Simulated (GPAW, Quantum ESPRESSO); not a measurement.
Consider GaN (P6_3mc).

```xyz
4
Lattice="3.1800 0.0000 0.0000 -1.5900 2.7540 0.0000 0.0000 0.0000 5.1660" Properties=species:S:1:pos:R:3 pbc="T T T"
Ga    1.5900    0.9180    2.5830
Ga    0.0000    1.8360    0.0000
N     1.5900    0.9180    4.5203
N     0.0000    1.8360    1.9373
```

Absorber: atom 1, with 1 N at 1.94 Å and 3 N at 1.95 Å (tetrahedral, site symmetry 3m). Method: Quantum ESPRESSO XSpectra, LDA, full core hole (charged cell), 12-atom cell with 5.5 Å between holes, 4×4×4 k points, dipole transitions, Lorentzian half width 0.91 eV up to 4 eV, rising linearly to 1.75 eV at 25 eV (not a setting of the program: the run's 0.4 eV curve was folded afterwards with a further Lorentzian).

The database entry behind the starting cell differs from later determinations by our own check (about 0.3 % short, ideal inner coordinate), so it need not match the best structure at ambient conditions.

**Question.** Where do the maxima of the Ga K edge fall?

Main maxima up to 30 eV above the zero (height): 7.8 eV (1.77) and 19.0 eV (1.05). A K edge sees empty p states on the absorber. 

The Ga K spectrum (energy from the lowest empty level; intensity scaled to a mean of 1 over the first 20 eV; folded afterwards to Lorentzian half width 0.91 eV up to 4 eV, rising linearly to 1.75 eV at 25 eV; the points at xe0, where the cut of filled states can leave a spike, are interpolated; polarised curves are means over the symmetry-equivalent atoms):

| E (eV) | isotropic | ε ⊥ c | ε ∥ c |
| --- | --- | --- | --- |
| -2.0 | 0.09 | 0.09 | 0.09 |
| -1.5 | 0.10 | 0.10 | 0.10 |
| -1.0 | 0.12 | 0.12 | 0.12 |
| -0.5 | 0.14 | 0.14 | 0.14 |
| 0.0 | 0.17 | 0.17 | 0.17 |
| 0.5 | 0.21 | 0.21 | 0.21 |
| 1.0 | 0.28 | 0.28 | 0.27 |
| 1.5 | 0.38 | 0.39 | 0.36 |
| 2.0 | 0.55 | 0.56 | 0.51 |
| 2.5 | 0.76 | 0.78 | 0.71 |
| 3.0 | 0.97 | 1.00 | 0.93 |
| 3.5 | 1.11 | 1.11 | 1.10 |
| 4.0 | 1.14 | 1.11 | 1.20 |
| 4.5 | 1.14 | 1.08 | 1.25 |
| 5.0 | 1.19 | 1.10 | 1.36 |
| 5.5 | 1.29 | 1.18 | 1.51 |
| 6.0 | 1.37 | 1.26 | 1.59 |
| 6.5 | 1.42 | 1.35 | 1.57 |
| 7.0 | 1.54 | 1.55 | 1.54 |
| 7.5 | 1.72 | 1.84 | 1.48 |
| 8.0 | 1.77 | 1.99 | 1.33 |
| 8.5 | 1.63 | 1.87 | 1.15 |
| 9.0 | 1.41 | 1.62 | 1.01 |
| 9.5 | 1.23 | 1.38 | 0.95 |
| 10.0 | 1.13 | 1.21 | 0.98 |
| 10.5 | 1.09 | 1.09 | 1.08 |
| 11.0 | 1.07 | 1.01 | 1.19 |
| 11.5 | 1.02 | 0.93 | 1.21 |
| 12.0 | 0.93 | 0.84 | 1.11 |
| 12.5 | 0.84 | 0.77 | 0.98 |
| 13.0 | 0.77 | 0.72 | 0.89 |
| 13.5 | 0.74 | 0.69 | 0.83 |
| 14.0 | 0.71 | 0.67 | 0.80 |
| 14.5 | 0.71 | 0.66 | 0.80 |
| 15.0 | 0.72 | 0.67 | 0.82 |
| 15.5 | 0.77 | 0.72 | 0.88 |
| 16.0 | 0.83 | 0.77 | 0.96 |
| 16.5 | 0.89 | 0.82 | 1.02 |
| 17.0 | 0.93 | 0.86 | 1.07 |
| 17.5 | 0.96 | 0.90 | 1.09 |
| 18.0 | 1.00 | 0.95 | 1.10 |
| 18.5 | 1.03 | 1.00 | 1.10 |
| 19.0 | 1.05 | 1.04 | 1.07 |
| 19.5 | 1.04 | 1.06 | 1.01 |
| 20.0 | 1.01 | 1.04 | 0.93 |
| 20.5 | 0.97 | 1.02 | 0.87 |
| 21.0 | 0.95 | 1.01 | 0.83 |
| 21.5 | 0.93 | 0.99 | 0.80 |
| 22.0 | 0.90 | 0.96 | 0.77 |
| 22.5 | 0.85 | 0.90 | 0.74 |
| 23.0 | 0.79 | 0.83 | 0.71 |
| 23.5 | 0.74 | 0.77 | 0.68 |
| 24.0 | 0.70 | 0.72 | 0.66 |
| 24.5 | 0.68 | 0.69 | 0.67 |
| 25.0 | 0.68 | 0.67 | 0.69 |
| 25.5 | 0.68 | 0.66 | 0.72 |
| 26.0 | 0.68 | 0.65 | 0.73 |
| 26.5 | 0.68 | 0.65 | 0.73 |
| 27.0 | 0.66 | 0.64 | 0.71 |
| 27.5 | 0.65 | 0.64 | 0.67 |
| 28.0 | 0.64 | 0.64 | 0.64 |
| 28.5 | 0.63 | 0.64 | 0.62 |
| 29.0 | 0.63 | 0.65 | 0.61 |
| 29.5 | 0.63 | 0.65 | 0.60 |
| 30.0 | 0.63 | 0.65 | 0.60 |
| 30.5 | 0.62 | 0.64 | 0.59 |
| 31.0 | 0.62 | 0.63 | 0.59 |
| 31.5 | 0.61 | 0.63 | 0.59 |
| 32.0 | 0.61 | 0.62 | 0.59 |

The holes are only 5.5 Å apart, so the shape is probably not converged with cell size; no larger cell was run here. Lifetime broadening is put in by hand, and intensities beyond about 20 eV depend on it and on the partial waves; weight that the partial waves miss at high energy is lost. The structure is a published determination, not relaxed.

What the underlying runs cost (LDA, GaN, cutoff 62 Ry), all on 4 MPI ranks of Arm Neoverse V1, shared host:

| program | run | atoms | k-mesh | core hole | wall time |
| --- | --- | --- | --- | --- | --- |
| Quantum ESPRESSO's pw.x | SCF | 4 | 10×10×5 | – | 14 s |
| Quantum ESPRESSO's pw.x | SCF | 12 | 4×4×4 | FCH | 67 s |
| Quantum ESPRESSO's xspectra.x | absorption spectrum | 12 | 4×4×4 | FCH | 3.2 min |

Each time is that of one step. Some steps read the files of earlier runs, which need not all be listed here.

[Banner, clock and machine lines of the logs are left out without a mark of their own.]

[Logs are printed without paths, hosts, clocks, repeated set-up lines and the standing remarks that a program may print on its own settings, such as how far it seeks lower states.]

[Hosts, paths, dates, database ids (printed as entryN), source tags and the programs' standing remarks are cut or masked in the printed files.]

[Lists of maxima count a maximum above −3 eV only where it reaches 4 % of the highest in the window and stands out from its surroundings by 2 % of it (1.5 % where it reaches 55 %); shoulders and weaker maxima are passed over, and of the rest the first, up to two pre-edge ones and the few strongest are named.]

[This study's Quantum ESPRESSO runs used version 7.5.]
